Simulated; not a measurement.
## GdSi2Rh2: parallel and opposed starts

Aim: find out whether GdSi2Rh2 carries moments, and which collinear order costs least.

Main program and level: unnamed code; PBEsol with U = 6 eV on Gd f; plane-wave spin-polarised DFT, collinear, default PAW files, self-consistent single point.

In doubt: couplings from runs with rigid moments are approximate, which bears on exchange couplings and what follows from them.

## (1) Set-up

The structure is tetragonal, space group I4/mmm (No. 139). Conventional cell: a = 4.054 Å, b = 4.054 Å, c = 10.013 Å, α = 90.00°, β = 90.00°, γ = 90.00°. Gd has 10 Si at 3.12 to 3.77 Å and 8 Rh at 3.22 Å nearest. Si has 4 Rh at 2.39 Å and 1 Si at 2.47 Å and 5 Gd at 3.12 to 3.77 Å nearest. Nearest to Rh lie 4 Si at 2.39 Å and 4 Rh at 2.87 Å and 4 Gd at 3.22 Å. Farther neighbours are not listed.

## (2) Order 1, typed as ferro +

The first start has every moment pointing the same way.

File input.yaml:

```yaml
crystal:
  lattice:
    - [-2.02712119, 2.02712119, 5.00636848]
    - [2.02712119, -2.02712119, 5.00636848]
    - [2.02712119, 2.02712119, -5.00636848]
  atoms:
    - { symbol: Gd, position: [0.0, 0.0, 0.0], spin: 7.0 }
    - { symbol: Si, position: [0.62313372, 0.62313372, 0.0] }
    - { symbol: Si, position: [0.37686628, 0.37686628, 0.0] }
    - { symbol: Rh, position: [0.75, 0.25, 0.5] }
    - { symbol: Rh, position: [0.25, 0.75, 0.5] }
magnetization:
  spin_polarized: true
kpoints:
  mp_grid: { grid: [12, 12, 12] }
hamiltonian:
  xc: pbesol
  hubbard:
    sites: [{ species: Gd, l: f, u_eff: 6.0 }]
    projectors: ortho-atomic
scf:
  occupations: { method: fermi_dirac, width: 0.1 }
  lower_state_search: "off"
checkpoint:
  write: ground.run
  compress: false
  write_wavefunctions: false
  write_every: 100000
```

Launch:

```
dft run input.yaml --threads 4 --pin off --max-ram 8192MiB --backend cpu --events-out ev --progress --plain --runs-dir out
```

Numbers of over 12 decimals in the logs are rounded to 6 here.

The program printed:

```text
basis.fft_grid_basis auto: the FFT boxes are laid along the combinations [[1, 0, 1], [0, 1, 1], [0, 0, 1]] of the cell's own vectors, 4.054, 4.054 and 5.769 Å long. The dense box has 30×30×40 points. Along the cell's own vectors, as sized, it would have 40×40×40, 1.78 times as many. Of the 16 symmetry operations that the crystal satisfies within crystal.symmetry.tolerance (time reversal apart; of a slab, those that k [...]
Engine: dft, aarch64-unknown-linux-gnu
Pseudopotentials: kind: paw
Pseudopotential: Gd, paw, valence charge 18, recommended cutoff 420 eV (normal), Gd.paw
Pseudopotential: Si, paw, valence charge 4, recommended cutoff 420 eV (normal), Si.paw
Pseudopotential: Rh, paw, valence charge 17, recommended cutoff 420 eV (normal), Rh.paw
Functional definition: PBEsol
  exchange = pbesol_x
  correlation = pbesol_c
Crystal: 5 atoms, lattice volume = 82.289 Å³
Basis set: ecut = 420 eV, 1629 PW (Γ), FFT grids on a1+a3, a2+a3, a3
Bands: 41, of which v1, the nominal top of the filled ones, is band 30 counted from 1 (29 counted from 0)
Symmetry: 16 space group operations
Space group: I4/mmm (ITA 139), of the structure as read, at distance tolerance 4.3e-5 Å
Magnetic group: BNS 139.531 (UNI 1191), of the structure as read, at distance tolerance 4.3e-5 Å
k-points: 163 of 1728
Non-local potential: Gd, projectors of the file, l = 0: 3, l = 1: 2, l = 2: 2, l = 3: 3
Non-local potential: Si, projectors of the file, l = 0: 2, l = 1: 2, l = 2: 2
Non-local potential: Rh, projectors of the file, l = 0: 3, l = 1: 2, l = 2: 2, l = 3: 1
PAW form: soft (Blöchl's): semilocal exchange-correlation on the pseudo side does not see the compensation charge
PAW frozen core: Gd, regenerated for the run's functional, and the local potential with it (the file was generated under x = pbe(κ = 0.804, μ = 0.219515), c = pbe(β = 0.066725))
PAW frozen core: Si, regenerated for the run's functional, and the local potential with it (the file was generated under x = pbe(κ = 0.804, μ = 0.219515), c = pbe(β = 0.066725))
PAW frozen core: Rh, regenerated for the run's functional, and the local potential with it (the file was generated under x = pbe(κ = 0.804, μ = 0.219515), c = pbe(β = 0.066725))
PAW one-centre angular grid: Gd, 590 points (default); XC on 64 Gauss nodes
PAW one-centre angular grid: Si, 110 points (default); XC on 64 Gauss nodes
PAW one-centre angular grid: Rh, 590 points (default); XC on 64 Gauss nodes
Initial density: superposition of atomic densities (chi_scale 0.1, normalization cell, long waves kept (reshape's long-wave potential 0.00 eV rms))
Starting moments: Σ|m| = 7 μB on 1 of 5 sites
Initial wavefunctions: pseudopotential atomic-orbital guess
Functional: x = pbesol(κ = 0.804, μ = 0.123457), c = pbesol(β = 0.046)
SCF iter   1: F=—  HF=-23157.404274 eV  |F-HF|=—  |Δ(HF+E_count)|=         —  Δρ=2.01e-1 (↑1.81e-1 ↓2.01e-1)  dr2=4.47e1  dr2_m=2.11e1  M=7.538 μB ∫|m|=7.727 μB  β_m=1.00  ethr=3.10e-3  ⟨swp⟩=6.2  Hψ=51546  notcnv=0
preconditioner: auto → Kerker (q_TF=auto, 2.588 Å⁻¹)  [metal: Δε(μ)=0.001 eV  Ē_g=9.499 eV  σ=0.100 eV  W_gap=0.00  n_scr=32 (ndim 8)  ℏωp=26.5 eV  f_vac=0.000  D(μ)=3.07/eV (n_scr^D=32)]
spin=Collinear: Kerker preconditioning applied to the charge; magnetization (m = ρ↑ − ρ↓) channel mixes plain (no charge-response kernel on spin).
SCF iter   2: F=—  HF=-23148.139658 eV  |F-HF|=—  |Δ(HF+E_count)|=    9.26e0  Δρ=3.87e-2 (↑3.00e-2 ↓3.87e-2)  dr2=4.31e0  dr2_m=1.37e-1  M=7.261 μB ∫|m|=7.413 μB  β_m=0.30  ethr=3.10e-3  ⟨swp⟩=3.1  Hψ=30485  notcnv=0  defer=99
SCF iter   3: F=—  HF=-23151.022372 eV  |F-HF|=—  |Δ(HF+E_count)|=    2.88e0  Δρ=1.74e-2 (↑1.21e-2 ↓1.74e-2)  dr2=2.23e-1  dr2_m=7.04e-2  M=7.262 μB ∫|m|=7.362 μB  β_m=0.30  ethr=3.10e-3  ⟨swp⟩=2.1  Hψ=25572  notcnv=0  defer=188
SCF iter   4: F=—  HF=-23152.684466 eV  |F-HF|=—  |Δ(HF+E_count)|=    1.66e0  Δρ=1.00e-2 (↑7.60e-3 ↓1.00e-2)  dr2=6.99e-2  dr2_m=3.51e-2  M=7.254 μB ∫|m|=7.341 μB  β_m=0.30  ethr=3.71e-4  ⟨swp⟩=2.1  Hψ=23541  notcnv=0  defer=198
SCF iter   5: F=—  HF=-23153.424430 eV  |F-HF|=—  |Δ(HF+E_count)|=   7.40e-1  Δρ=5.82e-3 (↑5.82e-3 ↓5.65e-3)  dr2=6.04e-3  dr2_m=2.27e-2  M=7.246 μB ∫|m|=7.327 μB  β_m=0.30  ethr=1.16e-4  ⟨swp⟩=2.1  Hψ=26160  notcnv=0  defer=198
SCF iter   6: F=—  HF=-23153.761561 eV  |F-HF|=—  |Δ(HF+E_count)|=   3.37e-1  Δρ=4.50e-3 (↑4.50e-3 ↓3.21e-3)  dr2=1.26e-3  dr2_m=1.09e-2  M=7.241 μB ∫|m|=7.317 μB  β_m=0.30  ethr=1.01e-5  ⟨swp⟩=2.0  Hψ=24858  notcnv=0  defer=199
Mixer restart at iter 6: flushing history
spin-set hold released at iteration 6 (site moments contracting): the magnetisation degrees of freedom join the quasi-Newton model from the next iteration; the mixer history was flushed
SCF iter   7: F=—  HF=-23153.928021 eV  |F-HF|=—  |Δ(HF+E_count)|=   1.66e-1  Δρ=3.07e-3 (↑3.07e-3 ↓2.01e-3)  dr2=8.72e-4  dr2_m=4.69e-3  M=7.235 μB ∫|m|=7.309 μB  β_m=0.65  ethr=2.11e-6  ⟨swp⟩=2.0  Hψ=23184  notcnv=0  defer=199
SCF iter   8: F=—  HF=-23154.092462 eV  |F-HF|=—  |Δ(HF+E_count)|=   1.64e-1  Δρ=6.54e-4 (↑6.54e-4 ↓3.92e-4)  dr2=3.67e-4  dr2_m=1.65e-4  M=7.221 μB ∫|m|=7.285 μB  β_m=0.66  ethr=1.45e-6  ⟨swp⟩=2.8  Hψ=26181  notcnv=0  defer=199
SCF iter   9: F=—  HF=-23154.092430 eV  |F-HF|=—  |Δ(HF+E_count)|=   3.21e-5  Δρ=2.31e-4 (↑1.65e-4 ↓2.31e-4)  dr2=1.06e-4  dr2_m=1.48e-5  M=7.220 μB ∫|m|=7.284 μB  β_m=0.66  ethr=6.11e-7  ⟨swp⟩=2.0  Hψ=21749  notcnv=0  defer=199
SCF iter  10: F=—  HF=-23154.092427 eV  |F-HF|=—  |Δ(HF+E_count)|=   3.21e-6  Δρ=8.90e-5 (↑8.90e-5 ↓7.20e-5)  dr2=1.40e-5  dr2_m=3.50e-6  M=7.220 μB ∫|m|=7.283 μB  β_m=0.83  ethr=1.76e-7  ⟨swp⟩=2.3  Hψ=20070  notcnv=0  defer=199
SCF iter  11: F=—  HF=-23154.092429 eV  |F-HF|=—  |Δ(HF+E_count)|=   1.82e-6  Δρ=3.92e-5 (↑3.92e-5 ↓3.10e-5)  dr2=4.09e-6  dr2_m=5.09e-7  M=7.219 μB ∫|m|=7.282 μB  β_m=0.83  ethr=2.33e-8  ⟨swp⟩=2.1  Hψ=19490  notcnv=0  defer=198
SCF iter  12: F=—  HF=-23154.092428 eV  |F-HF|=—  |Δ(HF+E_count)|=   5.13e-7  Δρ=1.30e-5 (↑1.30e-5 ↓1.15e-5)  dr2=6.70e-7  dr2_m=7.18e-9  M=7.219 μB ∫|m|=7.282 μB  β_m=0.79  ethr=6.82e-9  ⟨swp⟩=2.0  Hψ=20081  notcnv=0  defer=198
iter 13 met the thresholds in force, and the SCF goes on: an eigenvalue changes by 0.59 meV, over its tolerance of 0.50 meV (output.eigenvalues, Limitations)
SCF iter  13: F=-23154.092428 eV  HF=-23154.092428 eV  |F-HF|=4.89e-8  |Δ(HF+E_count)|=   2.47e-7  Δρ=3.57e-6 (↑2.94e-6 ↓3.57e-6)  dr2=6.67e-8  dr2_m=4.82e-10  M=7.219 μB ∫|m|=7.282 μB  β_m=0.90  ethr=1.67e-10  ⟨swp⟩=1.9  Hψ=35916  notcnv=0
SCF iter  14: F=-23154.092428 eV  HF=-23154.092428 eV  |F-HF|=1.65e-9  |Δ(HF+E_count)|=   1.77e-8  Δρ=5.03e-7 (↑5.03e-7 ↓4.88e-7)  dr2=2.31e-9  dr2_m=1.11e-11  M=7.219 μB ∫|m|=7.282 μB  ethr=1.11e-10  ⟨swp⟩=1.3  Hψ=33628  notcnv=0
SCF 1 converged in 14 iterations: F = -23154.092428 eV  dr2 = 2.31e-9
  greatest PAW one-centre occupation: 1.000 electrons in one spin orbital (limit 2), on the Rh atom at site 4 (counted from 0), in its partial waves of l = 0
SCF converged after 14 iterations
an eigenvalue changed by more than its tolerance at an iteration that met the thresholds in force, so the SCF went on 1 time: the last check found none over its tolerance
Magnetization: 7.2192 μB (33.6096 up, 26.3904 down)
Absolute magnetization: 7.2818 μB (∫|ρ↑−ρ↓|, with the PAW one-centre terms)
Spin contamination: 0.0550 ħ² per cell (⟨S²⟩ above its minimum at these occupations)
Per-site moments (μB) at R_I (Å): [(7.088181, 1.287271), (-0.00527468, 0.986800), (-0.00527468, 0.986800), (0.00171382, 0.986800), (0.00171382, 0.986800)]
Free energy (F): -23154.092428 eV
Harris-Foulkes:  -23154.092428 eV  (|F-HF|=1.65e-9)
Internal energy: -23154.020176 eV  (E = F + TS)
E sigma→0 (E₀):  -23154.056302 eV
Entropy (-TS):   -0.072251 eV (-14.450 meV/atom)
Fermi energy:    16.006850 eV
--- Per-component energies (eV) ---
  E_band       = -299.350341
  E_kinetic    = 1643.466061
  E_local      = -6488.541576  (includes V_loc(G=0)·N_el)
  E_nonlocal   = 1049.394008
  E_hartree    = 2540.109659
  E_xc         = -788.859532
  E_vxc        = -910.672754  (∫ρ·V_xc dr)
  E_hubbard    = 0.104392  (on-site DFT+U / exact-exchange correction)
  E_vhub       = -20.854136  (the Hubbard potential's part of the band-sum identity)
  E_paw        = -14390.707998  (= ΣΔE_a)
  E_vpaw       = -652.363278  (= ΣTr[D̂ρ^β])
  E_aug_tail   = 0.001728  (compensation charges beyond the density's cutoff)
  E_ewald      = -6720.263611
  E_core_change = 1.276692  (= ΣΔE_core)
  E_smearing   = -0.072251  (= −TS)
  E_closure    = 0.000000  (closes the sum)
  Σ components = -23154.092428   (vs F -23154.092428, Δ=0.00e0)
Occupation matrices written to <dir>
```

The job ended after 33 s (4 threads of Arm Neoverse V1, shared host; peak memory 1.1 GiB; 2 min of CPU time).

Site moment by atom:

```csv
atom,site moment (μB)
Gd1,7.09
Si2,-0.01
Si3,-0.01
Rh4,0.00
Rh5,0.00
```

The run ends ferromagnetic, with moments up to 7.09 μB.

## (3) Start 2: antiferro q=(0,0,1/2) +−

Wavevectors q are in fractions of the reciprocal vectors of the first cell as typed.

Opposed moments come next; the k mesh has the same density, so that energies compare.

The cell is doubled to 10 atoms to hold this order.

input.yaml, the sections that differ from step 2:

```yaml
crystal:
  lattice:
    - [-2.02712119, 2.02712119, 5.00636848]
    - [2.02712119, -2.02712119, 5.00636848]
    - [4.05424238, 4.05424238, -10.01273696]
  atoms:
    - { symbol: Gd, position: [0.0, 0.0, 0.0], spin: 7.0 }
    - { symbol: Gd, position: [0.0, 0.0, 0.5], spin: -7.0 }
    - { symbol: Si, position: [0.62313372, 0.62313372, 0.0] }
    - { symbol: Si, position: [0.62313372, 0.62313372, 0.5] }
    - { symbol: Si, position: [0.37686628, 0.37686628, 0.0] }
    - { symbol: Si, position: [0.37686628, 0.37686628, 0.5] }
    - { symbol: Rh, position: [0.75, 0.25, 0.25] }
    - { symbol: Rh, position: [0.75, 0.25, 0.75] }
    - { symbol: Rh, position: [0.25, 0.75, 0.25] }
    - { symbol: Rh, position: [0.25, 0.75, 0.75] }
kpoints:
  mp_grid: { grid: [12, 12, 6] }
# magnetization, hamiltonian, scf, checkpoint: as in step 2
```

The program printed:

```text
[...]
Crystal: 10 atoms, lattice volume = 164.578 Å³
Basis set: ecut = 420 eV, 3243 PW (Γ), FFT grids on a1+a2+a3, a2, −a1+a2
Bands: 81, of which v1, the nominal top of the filled ones, is band 60 counted from 1 (59 counted from 0)
Symmetry: 8 space group operations
[...]
k-points: 154 of 864
[...]
Starting moments: Σ|m| = 14 μB on 2 of 10 sites
Starting magnetic order: antiferromagnet; a translation exchanges its spin sublattices: spin-degenerate at every k-point
[...]
SCF iter   1: F=—  HF=-46314.991972 eV  |F-HF|=—  |Δ(HF+E_count)|=         —  Δρ=1.91e-1 (↑1.91e-1 ↓1.91e-1)  dr2=8.98e1  dr2_m=4.22e1  M=0.000 μB ∫|m|=15.663 μB  β_m=1.00  ethr=3.10e-3  ⟨swp⟩=6.2  Hψ=48722  notcnv=0  defer=40
[...]
SCF iter  14: F=-46308.195680 eV  HF=-46308.195680 eV  |F-HF|=4.31e-9  |Δ(HF+E_count)|=   3.48e-8  Δρ=5.39e-7 (↑5.39e-7 ↓5.39e-7)  dr2=5.79e-9  dr2_m=3.42e-11  M=0.000 μB ∫|m|=14.685 μB  ethr=8.33e-11  ⟨swp⟩=2.9  Hψ=22572  notcnv=0
SCF 1 converged in 14 iterations: F = -46308.195680 eV  dr2 = 5.79e-9
[...]
SCF converged after 14 iterations
Magnetization: 0.0000 μB (60.0000 up, 60.0000 down)
Absolute magnetization: 14.6841 μB (∫|ρ↑−ρ↓|, with the PAW one-centre terms)
[...]
Per-site moments (μB) at R_I (Å): [(7.101903, 1.287271), (-7.101903, 1.287271), (-0.000398562, 0.986800), (0.000398562, 0.986800), (-0.000398562, 0.986800), (0.000398562, 0.986800), (-2.4051116725481634e-17, 0.986800), (6.348142024501047e-17, 0.986800), (2.2236183199866784e-17, 0.986800), (2.0658491691377044e-17, 0.986800)]
Free energy (F): -46308.195680 eV
[...]
Internal energy: -46308.055138 eV  (E = F + TS)
E sigma→0 (E₀):  -46308.125409 eV
Entropy (-TS):   -0.140541 eV (-14.054 meV/atom)
Fermi energy:    16.005849 eV
[...]
Occupation matrices written to <dir>
```

Wall time 60 s (4 threads); peak memory 3 GiB.

Site moment by atom:

```csv
atom,site moment (μB)
Gd1,7.10
Gd2,-7.10
Si3,0.00
Si4,0.00
Si5,0.00
Si6,0.00
Rh7,0.00
Rh8,0.00
Rh9,0.00
Rh10,0.00
```

The run ends antiferromagnetic, with moments up to 7.10 μB, 1.08 meV an atom below the first run in free energy.

## (4) Order 3, typed as antiferro q=(1/2,1/2,1/2) +−

A self-consistent run from these starting moments shows which magnetic state they lead to.

The cell is doubled to 10 atoms to hold this order.

This run holds the same structure in another cell (a 5.769 → 11.538 Å, b 5.769 → 10.013 Å, c 11.538 → 4.054 Å, α 138.9 → 90.0°, β 138.9 → 69.4°, γ 59.6 → 29.8°).

input.yaml, the sections that differ from step 3:

```yaml
crystal:
  lattice:
    - [-4.05424238, 4.05424238, 10.01273696]
    - [0.0, 0.0, 10.01273696]
    - [0.0, 4.05424238, 0.0]
  atoms:
    - { symbol: Gd, position: [0.0, 0.0, 0.0], spin: 7.0 }
    - { symbol: Gd, position: [0.5, 0.0, 0.0], spin: -7.0 }
    - { symbol: Si, position: [0.0, 0.62313372, 0.0] }
    - { symbol: Si, position: [0.5, 0.62313372, 0.0] }
    - { symbol: Si, position: [0.0, 0.37686628, 0.0] }
    - { symbol: Si, position: [0.5, 0.37686628, 0.0] }
    - { symbol: Rh, position: [0.0, 0.25, 0.5] }
    - { symbol: Rh, position: [0.5, 0.25, 0.5] }
    - { symbol: Rh, position: [0.5, 0.75, 0.5] }
    - { symbol: Rh, position: [0.0, 0.75, 0.5] }
kpoints:
  mp_grid: { grid: [6, 12, 12] }
# magnetization, hamiltonian, scf, checkpoint: as in step 3
```

The program printed:

```text
[...]
Crystal: 10 atoms, lattice volume = 164.578 Å³
Basis set: ecut = 420 eV, 3249 PW (Γ), FFT grids on a1−a2−a3, a2, a3
Bands: 81, of which v1, the nominal top of the filled ones, is band 60 counted from 1 (59 counted from 0)
[... 1 set-up line left out ...]
[...]
k-points: 100 of 864
[...]
Starting moments: Σ|m| = 14 μB on 2 of 10 sites
[...]
Free energy (F): -46308.203354 eV
[...]
Internal energy: -46308.066494 eV  (E = F + TS)
E sigma→0 (E₀):  -46308.134924 eV
Entropy (-TS):   -0.136860 eV (-13.686 meV/atom)
Fermi energy:    16.001128 eV
[...]
Occupation matrices written to <dir>
[key lines of the parts left out:]
SCF converged after 14 iterations
Magnetization: 0.0000 μB (60.0000 up, 60.0000 down)
```

Wall time 39 s (4 threads); peak memory 2.2 GiB; 2.5 min of CPU time.

Site moment by atom:

```csv
atom,site moment (μB)
Gd1,7.11
Gd2,-7.11
Si3,0.00
Si4,0.00
Si5,0.00
Si6,0.00
Rh7,0.00
Rh8,0.00
Rh9,0.00
Rh10,0.00
```

The run ends antiferromagnetic, with moments up to 7.11 μB, 1.85 meV an atom below the first run in free energy.

## (5) Start 4: antiferro q=(0,1/2,0) +−

A self-consistent run from these starting moments shows which magnetic state they lead to.

The cell is doubled to 10 atoms to hold this order.

This run holds the same structure in another cell (a 11.538 → 5.769 Å, b 10.013 → 11.538 Å, c 4.054 → 5.769 Å, α 90.0 → 138.9°, β 69.4 → 138.9°, γ 29.8 → 59.6°).

input.yaml, the sections that differ from step 4:

```yaml
crystal:
  lattice:
    - [-2.02712119, 2.02712119, 5.00636848]
    - [4.05424238, -4.05424238, 10.01273696]
    - [2.02712119, 2.02712119, -5.00636848]
  atoms:
    - { symbol: Gd, position: [0.0, 0.0, 0.0], spin: 7.0 }
    - { symbol: Gd, position: [0.0, 0.5, 0.0], spin: -7.0 }
    - { symbol: Si, position: [0.62313372, 0.31156686, 0.0] }
    - { symbol: Si, position: [0.62313372, 0.81156686, 0.0] }
    - { symbol: Si, position: [0.37686628, 0.18843314, 0.0] }
    - { symbol: Si, position: [0.37686628, 0.68843314, 0.0] }
    - { symbol: Rh, position: [0.75, 0.125, 0.5] }
    - { symbol: Rh, position: [0.75, 0.625, 0.5] }
    - { symbol: Rh, position: [0.25, 0.375, 0.5] }
    - { symbol: Rh, position: [0.25, 0.875, 0.5] }
kpoints:
  mp_grid: { grid: [12, 6, 12] }
# magnetization, hamiltonian, scf, checkpoint: as in step 4
```

The program printed:

```text
[...]
Crystal: 10 atoms, lattice volume = 164.578 Å³
Basis set: ecut = 420 eV, 3227 PW (Γ), FFT grids on a1+a3, a2+2a3, a3
Bands: 81, of which v1, the nominal top of the filled ones, is band 60 counted from 1 (59 counted from 0)
Symmetry: 4 space group operations
[...]
k-points: 242 of 864
[...]
Starting moments: Σ|m| = 14 μB on 2 of 10 sites
[...]
Free energy (F): -46308.184119 eV
[...]
Internal energy: -46308.034909 eV  (E = F + TS)
E sigma→0 (E₀):  -46308.109514 eV
Entropy (-TS):   -0.149210 eV (-14.921 meV/atom)
Fermi energy:    15.999430 eV
[...]
Occupation matrices written to <dir>
[key lines of the parts left out:]
SCF converged after 14 iterations
Magnetization: 0.0000 μB (60.0000 up, 60.0000 down)
```

The job ended after 1.7 min (4 threads; peak memory 4.4 GiB).

The run ends antiferromagnetic, with moments up to 7.08 μB, 0.0736 meV an atom above the first run in free energy.

## (6) Ranking

Lowest of the starts tried; no proof of the ground state. Ranking, by row:

```csv
typed order,final state,order kept,energy over the lowest (meV an atom),energy (meV a magnetic atom),largest moment (μB),net moment (μB a cell),atoms
"antiferro q=(1/2,1/2,1/2) +-",antiferromagnetic,yes,0,0,7.11,0,10
"antiferro q=(0,0,1/2) +-",antiferromagnetic,yes,0.767,3.837,7.102,0,10
ferro +,ferromagnetic,yes,1.85,9.249,7.088,7.219,5
"antiferro q=(0,1/2,0) +-",antiferromagnetic,yes,1.923,9.617,7.083,0,10
```

## (7) Check by the couplings

Couplings from a run on the lowest state (rigid moments), for some of the shells:

```csv
pair,distance (Å),mean J (meV),range within the shell (meV)
Gd–Gd,4.05,-0.139,0
Gd–Gd,5.73,0.437,0
Gd–Gd,5.77,-0.403,0
Gd–Gd,8.11,0.110,0
Gd–Gd,8.13,-0.0275,0
Gd–Gd,9.07,0.0182,0
Gd–Gd,9.95,0.00505,0
Gd–Gd,10.01,0.00878,0
```

With E = −Σ J e·e over ordered pairs, summed pair by pair out to 11.48 Å, the orders cost (meV a magnetic atom):

```csv
typed order,self-consistent,from the couplings
"antiferro q=(1/2,1/2,1/2) +-",0.0,0.0
"antiferro q=(0,0,1/2) +-",3.8,2.6
ferro +,9.2,6.9
"antiferro q=(0,1/2,0) +-",9.6,6.6
```

## (8) What came out

```yaml
lowest_state_found: antiferromagnetic (typed antiferro q=(1/2,1/2,1/2) +−)
largest_site_moment_in_that_state: 7.11 μB
net_moment_a_cell_in_that_state: 0 μB
next_state: antiferromagnetic, 3.84 meV a magnetic atom higher
```

In words: Of the runs that finished, the antiferromagnetic state from the start «antiferro q=(1/2,1/2,1/2) +−» lies lowest, with moments up to 7.11 μB, 3.8 meV a magnetic atom below the next, another antiferromagnetic state. The moments on Gd change by no more than 1 % between the orders, so they keep their size. The couplings rank the orders otherwise than the self-consistent runs; why was not tested. These are free energies at a smearing of 0.1 eV.

To bear in mind: Only free energies at a smearing of 0.1 eV are compared; with states at the Fermi level the differences shift at zero width. Only the starts of this study were tried, which is no proof of the ground state: further patterns and wavevectors are not in the ranking. The cell is a computed entry of a database, at its computed volume; whether it is the phase that this substance takes at low temperature was not checked, so the results belong to this structure alone. The program's own search for lower states was off in the run that this rests on. The 4f shell is half filled, so it carries no orbital moment to first order.

[Logs and program files are shortened in this print: banners, set-up blocks, solver, clock and traceback lines can be left out without a mark of their own.]

[Logs are printed without paths, hosts, clocks, repeated set-up lines and the standing remarks that a program may print on its own settings, such as how far it seeks lower states.]

[Hosts, paths, dates, database ids (printed as entryN), source tags and the programs' standing remarks are cut or masked in the printed files.]

[Where a cell is said to come from a database of computed structures, the database is the Materials Project.]
